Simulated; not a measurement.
## Sensitivity of the G0W0 gap of Y2Ti2O7 (Fd-3m)

Aim: change settings of a G0W0 run on Y2Ti2O7 (Fd-3m) and see what moves.

Program: an electronic-structure code. Level of theory: G0W0 on LDA, plane waves, PAW. Results are calculated unless marked as measured.

In doubt: masses and optical values from hybrid runs of this build are listed as unsure (step 3), which bears on the screening that GW takes from such a start.

## 1. Set-up

The structure is cubic, space group Fd-3m (No. 227). Conventional cell: a = 10.099 Å, b = 10.099 Å, c = 10.099 Å, α = 90.00°, β = 90.00°, γ = 90.00°. Nearest to Y lie 8 O at 2.19 to 2.48 Å. Nearest to Ti lie 6 O at 1.96 Å. Nearest to O lie 2 Ti at 1.96 Å and 2 Y at 2.48 Å. O has 4 Y at 2.19 Å nearest. Farther neighbours and most contacts between anions are not listed.

As a file:

```cif
data_structure
_symmetry_space_group_name_H-M 'Fd-3m:1'
_symmetry_Int_Tables_number 227
_cell_length_a 10.0986
_cell_length_b 10.0986
_cell_length_c 10.0986
_cell_angle_alpha 90.000
_cell_angle_beta 90.000
_cell_angle_gamma 90.000
_cell_volume 1029.87
loop_
_atom_site_label
_atom_site_type_symbol
_atom_site_symmetry_multiplicity
_atom_site_Wyckoff_symbol
_atom_site_fract_x
_atom_site_fract_y
_atom_site_fract_z
_atom_site_occupancy
Y1 Y 16 d 0.12500 0.62500 0.12500 1
Ti1 Ti 16 c 0.12500 0.12500 0.12500 1
O1 O 48 f 0.45455 0.25000 0.25000 1
O2 O 8 b 0.00000 0.00000 0.50000 1
```

Geometry: measured cell, ions relaxed with LDA. The runs that relaxed it are not among those shown. The default PAW set here is soft_2. Its files were made with PBE.

## 2. The base run: 2×2×2 mesh, 450 empty bands, screening to 84 eV

G0W0 replaces the xc potential by the self-energy, built once from these orbitals. Only a window of levels is corrected, while the sums run over the empty bands that the input names.

Input file input.yaml:

```yaml
crystal:
  lattice:
    - [0.0, 5.0493, 5.0493]
    - [5.0493, 0.0, 5.0493]
    - [5.0493, 5.0493, 0.0]
  atoms:
    - { symbol: "Y", position: [0.125, 0.125, 0.125] }
    - { symbol: "Y", position: [0.625, 0.125, 0.125] }
    - { symbol: "Y", position: [0.125, 0.125, 0.625] }
    - { symbol: "Y", position: [0.125, 0.625, 0.125] }
    - { symbol: Ti, position: [0.625, 0.625, 0.625] }
    - { symbol: Ti, position: [0.125, 0.625, 0.625] }
    - { symbol: Ti, position: [0.625, 0.625, 0.125] }
    - { symbol: Ti, position: [0.625, 0.125, 0.625] }
    - { symbol: O, position: [0.5454541437, 0.9545458563, 0.9545458563] }
    - { symbol: O, position: [0.7045458563, 0.2954541437, 0.7045458563] }
    - { symbol: O, position: [0.9545458563, 0.5454541437, 0.5454541437] }
    - { symbol: O, position: [0.2954541437, 0.7045458563, 0.2954541437] }
    - { symbol: O, position: [0.9545458563, 0.5454541437, 0.9545458563] }
    - { symbol: O, position: [0.7045458563, 0.7045458563, 0.2954541437] }
    - { symbol: O, position: [0.5454541437, 0.9545458563, 0.5454541437] }
    - { symbol: O, position: [0.2954541437, 0.2954541437, 0.7045458563] }
    - { symbol: O, position: [0.7045458563, 0.2954541437, 0.2954541437] }
    - { symbol: O, position: [0.9545458563, 0.9545458563, 0.5454541437] }
    - { symbol: O, position: [0.2954541437, 0.7045458563, 0.7045458563] }
    - { symbol: O, position: [0.5454541437, 0.5454541437, 0.9545458563] }
    - { symbol: O, position: [0.0, 0.0, 0.0] }
    - { symbol: O, position: [0.25, 0.25, 0.25] }
kpoints:
  mp_grid: { grid: [2, 2, 2] }
hamiltonian:
  xc: lda
scf:
  occupations: { method: fixed }
gw:
  n_empty_bands: 450
  ecut_chi: 84
  qp_bands: [v4, c4]
  qp_kpoints: band_edges
  screening: { model: contour_deformation }
```

Launch:

```bash
$ dft run input.yaml --threads 24 --pin off --max-ram 82944MiB --backend cuda --events-out ev --progress --plain --runs-dir out --devices 1 --max-vram 78GiB
```

Numbers of over 12 decimals in the logs are rounded to 6 here.

The program printed:

```text
GPUs: using 1 of 1 available (devices: 1).
Engine: dft, aarch64-unknown-linux-gnu
Pseudopotentials: kind: paw
Pseudopotential: Y, paw, valence charge 11, recommended cutoff 420 eV (normal), Y.paw
Pseudopotential: Ti, paw, valence charge 12, recommended cutoff 420 eV (normal), Ti.paw
Pseudopotential: O, paw, valence charge 6, recommended cutoff 420 eV (normal), O.paw
Functional definition: SPW92
  exchange = slater_x
  correlation = pw_c
[...]
Crystal: 22 atoms, lattice volume = 257.468 Å³
Basis set: ecut = 420 eV, 5029 PW (Γ)
Bands: 110, of which v1, the nominal top of the filled ones, is band 88 counted from 1 (87 counted from 0)
Symmetry: 48 space group operations
Space group: Fd-3m (ITA 227), of the structure as read, at distance tolerance 6.4e-5 Å
k-points: 3 of 8
Non-local potential: Y, projectors of the file, l = 0: 3, l = 1: 2, l = 2: 2, l = 3: 1
Non-local potential: Ti, projectors of the file, l = 0: 3, l = 1: 2, l = 2: 3, l = 3: 1
Non-local potential: O, projectors of the file, l = 0: 2, l = 1: 2, l = 2: 1
PAW form: soft (Blöchl's): semilocal exchange-correlation on the pseudo side does not see the compensation charge
PAW frozen core: Y, regenerated for the run's functional, and the local potential with it (the file was generated under x = pbe(κ = 0.804, μ = 0.219515), c = pbe(β = 0.066725))
PAW frozen core: Ti, regenerated for the run's functional, and the local potential with it (the file was generated under x = pbe(κ = 0.804, μ = 0.219515), c = pbe(β = 0.066725))
PAW frozen core: O, regenerated for the run's functional, and the local potential with it (the file was generated under x = pbe(κ = 0.804, μ = 0.219515), c = pbe(β = 0.066725))
PAW one-centre angular grid: Y, 590 points (default); XC on 64 Gauss nodes
PAW one-centre angular grid: Ti, 590 points (default); XC on 64 Gauss nodes
PAW one-centre angular grid: O, 110 points (default); XC on 64 Gauss nodes
Initial density: superposition of atomic densities (neutral atoms: chi_scale 0, normalization atom), corrected by the library's trained network
Initial wavefunctions: pseudopotential atomic-orbital guess
[...]
Functional: x = slater, c = lda
SCF iter   1: F=—  HF=-32598.058813 eV  |F-HF|=—  |Δ(HF+E_count)|=         —  Δρ=1.78e-2  dr2=7.16e-1  ethr=1.77e-3  ⟨swp⟩=3.3  Hψ=1100  notcnv=0  defer=42
preconditioner: auto → Resta (q_TF=auto, 2.561 Å⁻¹)  ε∞=5.5  [insulator: Δε(μ)=2.609 eV  Ē_g=12.683 eV  n_scr=64 (ndim 8)  ℏωp=27.0 eV  f_vac=0.019  ε∞_Penn≈5.5]
SCF iter   2: F=—  HF=-32597.911709 eV  |F-HF|=—  |Δ(HF+E_count)|=   1.47e-1  Δρ=7.66e-3  dr2=1.15e-1  ethr=4.07e-4  ⟨swp⟩=2.0  Hψ=534  notcnv=0  defer=58
SCF iter   3: F=—  HF=-32597.889649 eV  |F-HF|=—  |Δ(HF+E_count)|=   2.21e-2  Δρ=2.86e-3  dr2=1.56e-2  ethr=6.54e-5  ⟨swp⟩=2.3  Hψ=429  notcnv=0  defer=57
SCF iter   4: F=—  HF=-32597.886357 eV  |F-HF|=—  |Δ(HF+E_count)|=   3.29e-3  Δρ=1.16e-3  dr2=2.83e-3  ethr=8.86e-6  ⟨swp⟩=2.0  Hψ=410  notcnv=0  defer=60
SCF iter   5: F=—  HF=-32597.885753 eV  |F-HF|=—  |Δ(HF+E_count)|=   6.04e-4  Δρ=3.81e-4  dr2=3.43e-4  ethr=1.61e-6  ⟨swp⟩=2.0  Hψ=457  notcnv=0  defer=60
SCF iter   6: F=—  HF=-32597.885706 eV  |F-HF|=—  |Δ(HF+E_count)|=   4.75e-5  Δρ=1.07e-4  dr2=2.92e-5  ethr=1.95e-7  ⟨swp⟩=2.0  Hψ=429  notcnv=0  defer=38
SCF iter   7: F=—  HF=-32597.885712 eV  |F-HF|=—  |Δ(HF+E_count)|=   6.11e-6  Δρ=1.44e-5  dr2=4.47e-7  ethr=1.66e-8  ⟨swp⟩=2.0  Hψ=408  notcnv=0  defer=38
SCF iter   8: F=-32597.885712 eV  HF=-32597.885712 eV  |F-HF|=7.09e-10  |Δ(HF+E_count)|=   2.27e-7  Δρ=2.77e-6  dr2=1.86e-8  ethr=5.68e-11  ⟨swp⟩=11.0  Hψ=1095  notcnv=0
SCF 1 converged in 8 iterations: F = -32597.885712 eV  dr2 = 1.86e-8
[...]
NSCF: frozen V_eff on 3 k-points
[...]
SCF converged after 8 iterations
[...]
k-point 2: bands = ["-46.4171", "-46.4171", "-46.4124", "-46.4124", "-30.8905", "-30.8905", "-30.8558", "-30.8558", "-23.0655", "-23.0655", "-23.0118", "-23.0118", "-23.0102", "-23.0102", "-23.0046", "-23.0046", "-23.0041", "-23.0041", "-22.9496", "-22.9496", "-12.0095", "-12.0095", "-11.2533", "-11.2533", "-11.1158", "-11.1158", "-11.1053", "-11.1053", "-11.0576", "-11.0576", "-10.8618", "-10.8618", "-7.0089", "-7 [...]
--- G₀W₀: contour deformation, 6 samples at zero and on the imaginary axis and 1 off it, 8 q-points, 450 empty bands' worth ---
  eigenvalues of the whole cell's RPA ε∞ on this k-mesh (on a slab, of 1 + 4πα/V) = 6.2354, 6.2354, 6.2354; static W/v taken at q = 0 is 0.160375
  bands read: the sum over 538 bands ends inside a degenerate multiplet in 1 slot, whose members it reads at an even weight; the widest, k=1: bands 538 to 539 (counted from 1) at 1/2 each
  gw.qp_kpoints: band_edges: 3 of 3 stored k-points solved, in 1 pass; an edge of the gap read off the rows below is read off those points alone
  `?` marks the rows in doubt; gw_qp.tsv's column doubts and the gw_qp event give each row's grounds
    ik  band        ε_KS         Σx   Σc(E_QP)       V_xc       Z   E_QP_lin       E_QP  E_QP is
     0    85      8.4275   -25.7534     4.9584   -20.6998  0.7230     8.3321     8.3323  root
     0    86      9.2511   -26.5025     4.7642   -21.7525  0.7370     9.2652     9.2652  root
     0    87      9.2511   -26.5025     4.7642   -21.7525  0.7370     9.2652     9.2652  root
     0    88      9.2511   -26.5025     4.7642   -21.7525  0.7370     9.2652     9.2652  root
     0    89     12.0438   -13.4882    -6.9452   -22.3041  0.7287    14.0037    13.9146  root
     0    90     12.0438   -13.4882    -6.9452   -22.3041  0.7287    14.0037    13.9146  root
     0    91     12.2163   -12.8565    -6.4953   -21.0445  0.7294    13.9831    13.9090  root
     0    92     12.2475   -13.3642    -7.3354   -22.5730  0.7187    14.2226    14.1209  root ?
     1    85      8.7887   -25.4648     4.7646   -20.6566  0.7258     8.7451     8.7451  root
[...]
2    89     12.4269   -13.3708    -6.7788   -21.9012  0.7213    14.2655    14.1784  root
     2    90     12.4269   -13.3708    -6.7788   -21.9012  0.7213    14.2655    14.1784  root
     2    91     12.5238   -14.0737    -6.8425   -22.7140  0.7173    14.4136    14.3215  root
     2    92     12.5238   -14.0737    -6.8425   -22.7140  0.7173    14.4136    14.3215  root
```

Run time: 3.1 s. Hardware: 1 × NVIDIA GB200 (shared by 2 runs) with 24 threads of Arm Neoverse V2, shared host; peak memory 1.6 GiB.

The column dr2 measures how far the density is from self-consistency, as an energy; F and HF (Harris–Foulkes) agree once it is small.

This step gave:

* bands summed: 538
* RPA ε∞ on this mesh (eigenvalues): 6.235, 6.235, 6.235
* plane waves in the screening matrix: 459
* q-points in the mesh: 8
* G0W0 gap on the mesh: 4.644 eV
* k of the valence top: 0, 0, 0
* k of the conduction bottom: 0, 0, 0
* starting gap on the mesh: 2.782 eV
* Z at the valence top: 0.7370
* Z at the conduction bottom: 0.7294
* least direct G0W0 gap on the computed points: 4.644 eV

The gap on the mesh goes from 2.78 eV to 4.64 eV, a correction of +1.86 eV, though a band edge has moved to another state.

## 3. Variant: starting point

This step: G0W0 on Hartree-Fock, plane waves, PAW.

input.yaml: that of step 2 with these lines changed.

```diff
@@ -31,3 +31,3 @@
 hamiltonian:
-  xc: lda
+  xc: hf
 scf:
@@ -35,4 +35,4 @@
 gw:
-  n_empty_bands: 450
-  ecut_chi: 84
+  n_empty_bands: 584
+  ecut_chi: 100
   qp_bands: [v4, c4]
```

The program printed:

```text
GPUs: using 1 of 1 available (devices: 1).
[...]
davidson cushion auto → on  (no smearing: the cushion is to keep the highest requested band from converging to the state above it; pin scf.eigensolver.cushion to override)
[...]
Crystal: 22 atoms, lattice volume = 257.468 Å³
Basis set: ecut = 420 eV, 5029 PW (Γ)
Bands: 110, of which v1, the nominal top of the filled ones, is band 88 counted from 1 (87 counted from 0)
Symmetry: 48 space group operations
[...]
k-points: 3 of 8
[...]
SCF iter   1: F=—  HF=-32952.386262 eV  |F-HF|=—  |Δ(HF+E_count)|=         —  Δρ=1.78e-2  dr2=7.72e-1  ethr=1.77e-3  ⟨swp⟩=6.0  Hψ=1422  notcnv=0
[...]
SCF iter   2: F=—  HF=-32952.493347 eV  |F-HF|=—  |Δ(HF+E_count)|=   1.07e-1  Δρ=2.28e-2  dr2=1.44e0  ethr=4.38e-4  ⟨swp⟩=4.0  Hψ=992  notcnv=0
[...]
SCF iter   5: F=-32952.239871 eV  HF=-32952.240005 eV  |F-HF|=1.34e-4  |Δ(HF+E_count)|=   2.05e-3  Δρ=4.04e-4  dr2=3.38e-4  ethr=6.74e-7  ⟨swp⟩=4.0  Hψ=1010  notcnv=0
SCF 1 stopped early in 5 iterations: F = -32952.239871 eV  dr2 = 3.38e-4
[...]
Exchange kernel: α = 1.0000, full range, Wigner–Seitz truncation, v(0) = 5612.0449 eV·Å³, q-mesh 2×2×2, nearest image of the exchange supercell L = 14.28 Å, pair-density grid 36×36×36, without the augmentation charges, whose exchange is taken in its separable form by FFT convolution over the k-point mesh (sized by the pseudopotential files, 40×40×40 at the most), smooth part of the exact exchange by density-matrix convolution in up to 1.67 GiB of GPU memory as planned if the GPU has room (build and FFT work areas not counted)
Frozen-core exchange: fock
SCF iter   1: F=—  HF=-32995.233592 eV  |F-HF|=—  |Δ(HF+E_count)|=         —  Δρ=4.55e-2  dr2=7.18e0  ethr=1.92e-6  ⟨swp⟩=8.0  Hψ=1922  notcnv=0
[...]
hybrid outer 1: dexx = +9.953e0 eV, tail = 7.01e-2 eV
[...]
hybrid outer 2: dexx = +6.916e-3 eV, tail = 4.17e-4 eV, Δε = 5.02e-2 eV (about 4.38e-3 eV left of the loop's levels)
[...]
SCF 5 converged in 2 iterations: F = -32997.459464 eV  dr2 = 8.97e-8
[...]
guard bands above this table: 10 of the run's 110 bands. The solve was not asked for them (output.publish_guard_bands: true or output.eigenvalues: true publishes all)
[...]
0    85      3.7466   -25.8814     3.1078   -25.8447  0.8806     6.7925     6.8177  root
     0    86      4.8465   -26.8439     3.1709   -26.7971  0.8818     7.9460     7.9706  root
     0    87      4.8465   -26.8439     3.1709   -26.7971  0.8818     7.9460     7.9706  root
     0    88      4.8465   -26.8439     3.1709   -26.7971  0.8818     7.9460     7.9706  root
     0    89     18.6851   -10.0848    -3.7930   -10.1053  0.8906    14.9494    14.9125  root
     0    90     18.7485   -11.6161    -4.1691   -11.6448  0.8830    14.6558    14.6080  root
     0    91     18.7485   -11.6161    -4.1691   -11.6448  0.8830    14.6558    14.6080  root
     0    92     18.9962   -11.4293    -4.1706   -11.4524  0.8824    14.8979    14.8487  root
[...]
2    89     19.0028   -10.5839    -3.9140   -10.6040  0.8876    15.1497    15.1088  root
     2    90     19.0028   -10.5839    -3.9140   -10.6040  0.8876    15.1497    15.1088  root
     2    91     19.3421   -11.6257    -4.2342   -11.6437  0.8788    15.1786    15.1259  root
     2    92     19.3421   -11.6257    -4.2342   -11.6437  0.8788    15.1786    15.1259  root
```

The job ended after 26 s (1 × NVIDIA GB200 (shared by 2 runs) with 24 threads; peak memory 2.2 GiB).

The G0W0 gap on the mesh is 6.576 eV.

Against the base:

| setting | base | variant |
| --- | --- | --- |
| start | LDA | Hartree-Fock |
| empty bands | 450 | 584 |
| screening cutoff (eV) | 84 | 100 |

| quantity | variant | base |
| --- | --- | --- |
| starting gap on the mesh | 13.823 | 2.782 |
| G0W0 gap on the mesh | 6.576 | 4.644 |
| least direct G0W0 gap on the computed points | 6.637 | 4.644 |
| Z at the valence top | 0.880 | 0.737 |
| Z at the conduction bottom | 0.883 | 0.729 |

## 4. Variant: guard bands

This step: G0W0 on LDA, plane waves, PAW.

input.yaml: that of step 3 with these lines changed.

```diff
@@ -31,3 +31,3 @@
 hamiltonian:
-  xc: hf
+  xc: lda
 scf:
@@ -35,4 +35,4 @@
 gw:
-  n_empty_bands: 584
-  ecut_chi: 100
+  n_empty_bands: 418
+  ecut_chi: 80
   qp_bands: [v4, c4]
@@ -40 +40,2 @@
   screening: { model: contour_deformation }
+  n_guard_bands: 2
```

The program printed:

```text
GPUs: using 1 of 1 available (devices: 1).
[...]
Crystal: 22 atoms, lattice volume = 257.468 Å³
Basis set: ecut = 420 eV, 5029 PW (Γ)
Bands: 110, of which v1, the nominal top of the filled ones, is band 88 counted from 1 (87 counted from 0)
Symmetry: 48 space group operations
[...]
k-points: 3 of 8
[...]
SCF iter   1: F=—  HF=-32598.058813 eV  |F-HF|=—  |Δ(HF+E_count)|=         —  Δρ=1.78e-2  dr2=7.16e-1  ethr=1.77e-3  ⟨swp⟩=3.3  Hψ=1100  notcnv=0  defer=42
[...]
SCF iter   8: F=-32597.885712 eV  HF=-32597.885712 eV  |F-HF|=7.09e-10  |Δ(HF+E_count)|=   2.27e-7  Δρ=2.77e-6  dr2=1.86e-8  ethr=5.68e-11  ⟨swp⟩=11.0  Hψ=1095  notcnv=0
SCF 1 converged in 8 iterations: F = -32597.885712 eV  dr2 = 1.86e-8
[...]
NSCF: frozen V_eff on 3 k-points
[...]
G₀W₀ screening: q 1/3
[... further progress lines ...]
[...]
SCF converged after 8 iterations
Free energy (F): -32597.885712 eV
[...]
Internal energy: -32597.885712 eV  (E = F + TS)
E sigma→0 (E₀):  -32597.885712 eV
Fermi energy:    9.262103 eV
[...]
--- Band table (eV) ---
[...]
0    85      8.4275   -25.7534     4.9801   -20.6998  0.7235     8.3539     8.3540  root
     0    86      9.2511   -26.5025     4.7900   -21.7525  0.7374     9.2910     9.2910  root
     0    87      9.2511   -26.5025     4.7900   -21.7525  0.7374     9.2910     9.2910  root
     0    88      9.2511   -26.5025     4.7900   -21.7525  0.7374     9.2910     9.2910  root
     0    89     12.0438   -13.4882    -6.9128   -22.3041  0.7292    14.0402    13.9470  root
     0    90     12.0438   -13.4882    -6.9128   -22.3041  0.7292    14.0402    13.9470  root
     0    91     12.2163   -12.8565    -6.4693   -21.0445  0.7298    14.0119    13.9350  root
     0    92     12.2475   -13.3642    -7.3085   -22.5730  0.7191    14.2534    14.1478  root ?
     1    85      8.7887   -25.4648     4.7862   -20.6566  0.7263     8.7667     8.7668  root
[...]
2    89     12.4269   -13.3708    -6.7522   -21.9012  0.7218    14.2955    14.2051  root
     2    90     12.4269   -13.3708    -6.7522   -21.9012  0.7218    14.2955    14.2051  root
     2    91     12.5238   -14.0737    -6.8106   -22.7140  0.7178    14.4499    14.3536  root
     2    92     12.5238   -14.0737    -6.8106   -22.7140  0.7178    14.4499    14.3536  root
```

It took 2.7 s on 1 × NVIDIA GB200 (shared by 2 runs) with 24 threads; peak memory 1.4 GiB.

The G0W0 gap on the mesh is 4.644 eV.

Against the base:

| setting | base | variant |
| --- | --- | --- |
| empty bands | 450 | 418 |
| screening cutoff (eV) | 84 | 80 |
| n guard bands | - | 2 |

| quantity | variant | base |
| --- | --- | --- |
| starting gap on the mesh | 2.782 | 2.782 |
| G0W0 gap on the mesh | 4.644 | 4.644 |
| least direct G0W0 gap on the computed points | 4.644 | 4.644 |
| Z at the valence top | 0.737 | 0.737 |
| Z at the conduction bottom | 0.730 | 0.729 |

## 5. Summary of results

```
base           : 4.64 eV, 3.1 s
starting point : 6.58 eV, 26 s
guard bands    : 4.64 eV, 2.7 s
```

**Reading.** Starting point: the gap moves by +1.93 eV and the time by a factor of 8.4. The variant differs from the base in start, empty bands and screening cutoff together, so the change can't be laid to one of them. Guard bands: the gap moves by +0.0001 eV. The variant differs from the base in empty bands, screening cutoff and n guard bands together, so the change can't be laid to one of them. All runs here use a coarse mesh and modest cutoffs; they test settings and are not final values. The 2×2×2 mesh is coarse for this cell (its supercell is 14 Å along the shortest edge). The RPA ε∞ on it, from the LDA start, is 6.24; such meshes misread the long-range screening, most where the gap is narrow. The many-body steps are scalar-relativistic: spin-orbit coupling is not in them.

[Paths, hosts, dates, memory and timing lines, banners, echoed tables and standing remarks are left out of the program output.]

[Logs are printed without paths, hosts, clocks, repeated set-up lines and the standing remarks that a program may print on its own settings, such as how far it seeks lower states.]

[Runs of the session that timed out or met a known fault of the program may be left out.]

[Cells called generated may have been cut or substituted from an entry of the Crystallography Open Database or the Materials Project.]

[Hosts, paths, dates, database ids (printed as entryN), source tags and the programs' standing remarks are cut or masked in the printed files.]
